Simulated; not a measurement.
# SrMoO3 (Pm-3m): how robust is the cRPA U?

What does U in SrMoO3 (Pm-3m) depend on besides the window?

Program: an electronic-structure code. Level of theory: constrained RPA on LDA, plane waves, PAW. Results are calculated unless marked as measured.

Most raw output is cut from this account.

### Step 1. Starting point

Symmetry: Pm-3m, No. 221, cubic system. The conventional cell has a = 4.081 Å, b = 4.081 Å, c = 4.081 Å, α = 90.00°, β = 90.00°, γ = 90.00°. Nearest to Sr lie 12 O at 2.89 Å. Nearest to Mo lie 6 O at 2.04 Å. O has 2 Mo at 2.04 Å and 4 Sr at 2.89 Å nearest. Farther neighbours and most contacts between anions are not listed.

The cell and positions are those that the Materials Project relaxed with its own functionals (PBE, PBE+U or r2SCAN), kept fixed. The program's search for lower electronic states was switched off, so nothing shows that the state found is the lowest. The default PAW set here is soft_2. Its files were made with PBE.

### Step 2. Base: Mo t2g, bands v1 to c2, 6×6×6 mesh, medium accuracy

Constrained RPA screens the interaction with every transition except those inside the target bands, which a later many-body model would treat itself.

File input.yaml:

```yaml
crystal:
  lattice:
    - [-4.080579, 0.0, 0.0]
    - [0.0, 0.0, -4.080579]
    - [0.0, -4.080579, 0.0]
  atoms:
    - { symbol: Sr, position: [0.5, 0.5, 0.5] }
    - { symbol: Mo, position: [0.0, 0.0, 0.0] }
    - { symbol: O, position: [0.5, 0.0, 0.0] }
    - { symbol: O, position: [0.0, 0.5, 0.0] }
    - { symbol: O, position: [0.0, 0.0, 0.5] }
kpoints:
  mp_grid: { grid: [6, 6, 6] }
hamiltonian:
  xc: lda
scf:
  occupations: { method: gaussian, width: 0.08 }
  n_extra_bands: 19
  max_iter: 150
  lower_state_search: "off"
output:
  crpa:
    kmesh: [6, 6, 6]
    target_bands: [v1, c2]
    projections: [{ species: Mo, l: d, shell: 4, orbitals: [dxz, dyz, dxy] }]
  local_orbitals:
    kmesh: [6, 6, 6]
    orbitals: [{ species: Mo, l: d, shell: 4, orbitals: [dxz, dyz, dxy] }]
    window: { bands: [v1, c2] }
    seedname: lo
```

Launch:

```sh
$ dft run input.yaml --threads 8 --pin off --max-ram 14745MiB --backend cpu --events-out ev --progress --plain --runs-dir out
```

Wall time 74 s (8 threads of Arm Neoverse V2, shared host); peak memory 0.86 GiB.

This step gave:

| Property | Result |
| --- | --- |
| U | 2.954 eV |
| U prime (inter-orbital) | 2.340 eV |
| J | 0.2918 eV |
| bare V | 11.63 eV |
| bare J | 0.4079 eV |
| stated bound on U | 0.003692 eV |
| U over bare V | 0.2541 |
| electrons in the window | 2.000 |
| head of the constrained inverse dielectric matrix | 0.2034 |
| least eigenvalue of the projection's overlap | 0.6140 |
| target functions | 3 |
| bands in the sums | 46 |
| r.m.s. miss of the model bands | 0.003153 eV |
| width of the target bands | 3.326 eV |
| weight of the projected orbitals in the window | 0.7268 |

On the Mo t2g shell, screening brings the on-site interaction from 11.6 eV down to U = 2.95 eV.

### Step 3. Changed: 4×4×4 mesh

input.yaml, the sections that differ from step 2:

```yaml
output:
  crpa:
    kmesh: [4, 4, 4]
    target_bands: [v1, c2]
    projections: [{ species: Mo, l: d, shell: 4, orbitals: [dxz, dyz, dxy] }]
# crystal, kpoints, hamiltonian, scf: as in step 2
```

It took 13 s on 8 threads; peak memory 0.65 GiB.

This step gave:

| Item | Value |
| --- | --- |
| U | 2.921 eV |
| U prime (inter-orbital) | 2.305 eV |
| J | 0.2928 eV |
| bare V | 11.69 eV |
| bare J | 0.4096 eV |
| stated bound on U | 0.003607 eV |
| U over bare V | 0.2499 |
| electrons in the window | 2.000 |
| head of the constrained inverse dielectric matrix | 0.1882 |
| least eigenvalue of the projection's overlap | 0.6140 |
| target functions | 3 |
| bands in the sums | 46 |
| width of the target bands | 3.326 eV |
| weight of the projected orbitals in the window | 0.7268 |

On the Mo t2g shell, screening brings the on-site interaction from 11.7 eV down to U = 2.92 eV.

### Step 4. Changed: 2×2×2 mesh

Changes to input.yaml since step 3:

```diff
@@ -22,3 +22,3 @@
   crpa:
-    kmesh: [4, 4, 4]
+    kmesh: [2, 2, 2]
     target_bands: [v1, c2]
```

Wall time 2.6 s (8 threads); peak memory 0.56 GiB.

This step gave:

* U: 3.210 eV
* U prime (inter-orbital): 2.542 eV
* J: 0.3163 eV
* bare V: 12.44 eV
* bare J: 0.4394 eV
* stated bound on U: 0.004044 eV
* U over bare V: 0.2580
* electrons in the window: 2.000
* head of the constrained inverse dielectric matrix: 0.1660
* least eigenvalue of the projection's overlap: 0.6140
* target functions: 3
* bands in the sums: 46
* width of the target bands: 3.326 eV
* weight of the projected orbitals in the window: 0.7268

On the Mo t2g shell, screening brings the on-site interaction from 12.4 eV down to U = 3.21 eV.

### Step 5. Changed: sums over states

Changes to input.yaml since step 4:

```diff
@@ -22,4 +22,7 @@
   crpa:
-    kmesh: [2, 2, 2]
+    kmesh: [6, 6, 6]
     target_bands: [v1, c2]
     projections: [{ species: Mo, l: d, shell: 4, orbitals: [dxz, dyz, dxy] }]
+    accuracy: sum_over_states
+    n_empty_bands: 21
+    ecut_chi: 136
```

Elapsed: 7.6 s, on 8 threads; peak memory 0.67 GiB; 49 s of CPU time.

This variant gives U = 3.13 eV against 2.95 eV. It is a finite sum over empty states with no bound on its error and stays out of the table below.

### Step 6. Changed: sums over states on smooth products

Changes to input.yaml since step 5:

```diff
@@ -26,3 +26,4 @@
     accuracy: sum_over_states
-    n_empty_bands: 21
+    pair_densities: pseudo
+    n_empty_bands: 42
     ecut_chi: 136
```

Wall time 10 s (8 threads); peak memory 0.72 GiB.

This variant gives U = 3.07 eV against 2.95 eV. It is a finite sum over empty states with no bound on its error and stays out of the table below.

### Step 7. Changed: one k-point

Changes to input.yaml since step 6:

```diff
@@ -22,8 +22,4 @@
   crpa:
-    kmesh: [6, 6, 6]
+    kmesh: [1, 1, 1]
     target_bands: [v1, c2]
     projections: [{ species: Mo, l: d, shell: 4, orbitals: [dxz, dyz, dxy] }]
-    accuracy: sum_over_states
-    pair_densities: pseudo
-    n_empty_bands: 42
-    ecut_chi: 136
```

Elapsed: 1.2 s, on 8 threads; peak memory 0.45 GiB; 5.9 s of CPU time.

The run ended normally, though the input holds a fault or crude settings.

The fault put into this input: one k-point. It printed U = 2.87 eV, which is no property of the model meant.

### Step 8. Changed: potentials

This step: constrained RPA on LDA, plane waves, norm-conserving pseudopotentials.

Changes to input.yaml since step 7:

```diff
@@ -15,2 +15,3 @@
   xc: lda
+  pseudopotentials: { kind: nc }
 scf:
@@ -22,3 +23,3 @@
   crpa:
-    kmesh: [1, 1, 1]
+    kmesh: [6, 6, 6]
     target_bands: [v1, c2]
```

It took 4.4 min on 8 threads; peak memory 2.2 GiB; 33 min of CPU time.

This step gave:

| Quantity | Value |
| --- | --- |
| U | 2.961 eV |
| U prime (inter-orbital) | 2.349 eV |
| J | 0.2911 eV |
| bare V | 11.64 eV |
| bare J | 0.4079 eV |
| stated bound on U | 0.004460 eV |
| U over bare V | 0.2545 |
| electrons in the window | 2.000 |
| head of the constrained inverse dielectric matrix | 0.2042 |
| least eigenvalue of the projection's overlap | 0.6138 |
| target functions | 3 |
| bands in the sums | 46 |
| width of the target bands | 3.328 eV |
| weight of the projected orbitals in the window | 0.7269 |

On the Mo t2g shell, screening brings the on-site interaction from 11.6 eV down to U = 2.96 eV.

### Step 9. Changed: potentials

This step: constrained RPA on LDA, plane waves, PAW.

Changes to input.yaml since step 8:

```diff
@@ -15,3 +15,3 @@
   xc: lda
-  pseudopotentials: { kind: nc }
+  pseudopotentials: { kind: paw, source: dft }
 scf:
```

Elapsed: 3.3 min, on 8 threads; peak memory 1.9 GiB; 24 min of CPU time.

Numbers from this step:

```
U                                                 : 2.952 eV
U prime (inter-orbital)                           : 2.340 eV
J                                                 : 0.2910 eV
bare V                                            : 11.62 eV
bare J                                            : 0.4077 eV
stated bound on U                                 : 0.003780 eV
U over bare V                                     : 0.2539
electrons in the window                           : 2.000
head of the constrained inverse dielectric matrix : 0.2033
least eigenvalue of the projection's overlap      : 0.6140
target functions                                  : 3
bands in the sums                                 : 46
width of the target bands                         : 3.335 eV
weight of the projected orbitals in the window    : 0.7268
```

On the Mo t2g shell, screening brings the on-site interaction from 11.6 eV down to U = 2.95 eV.

### Step 10. Side by side

Times are wall times on 8 threads of Arm Neoverse V2, shared host, good to a factor of about two.

```csv
run,bare V (eV),U (eV),J (eV),bound on U (eV),width (eV),time
target window,11.63,2.954,0.292,0.0037,3.33,74 s
4×4×4 mesh,11.69,2.921,0.293,0.0036,3.33,13 s
2×2×2 mesh,12.44,3.210,0.316,0.0040,3.33,2.6 s
potentials,11.64,2.961,0.291,0.0045,3.33,4.4 min
potentials,11.62,2.952,0.291,0.0038,3.33,3.3 min
```

### Step 11. Summary of results

| Item | Value |
| --- | --- |
| target window | U 2.95 eV, J 0.29 eV |
| 4×4×4 mesh | U 2.92 eV, J 0.29 eV |
| 2×2×2 mesh | U 3.21 eV, J 0.32 eV |
| potentials | U 2.96 eV, J 0.29 eV |
| potentials | U 2.95 eV, J 0.29 eV |

**Reading.** 4×4×4 mesh moves U by −0.03 eV at 0.18 times the time. 2×2×2 mesh moves U by +0.26 eV at 0.035 times the time. Potentials moves U by +0.01 eV (within the solver's bounds, for the mean over orbitals) at 3.6 times the time. Potentials moves U by −0.002 eV (within the solver's bounds, for the mean over orbitals) at 2.6 times the time. The printed bound covers the solver alone, not the mesh, and no denser mesh than the base was run. The parent state is non-magnetic and the interaction static (zero frequency); U depends on the window and the orbitals, so it belongs to this model alone.

[Paths, hosts, dates, memory and timing lines, banners, echoed tables and standing remarks are left out of the program output.]

[Logs are printed without paths, hosts, clocks, repeated set-up lines and the standing remarks that a program may print on its own settings, such as how far it seeks lower states.]

[Runs of the session that timed out or met a known fault of the program may be left out.]

[Hosts, paths, dates, database ids (printed as entryN), source tags and the programs' standing remarks are cut or masked in the printed files.]
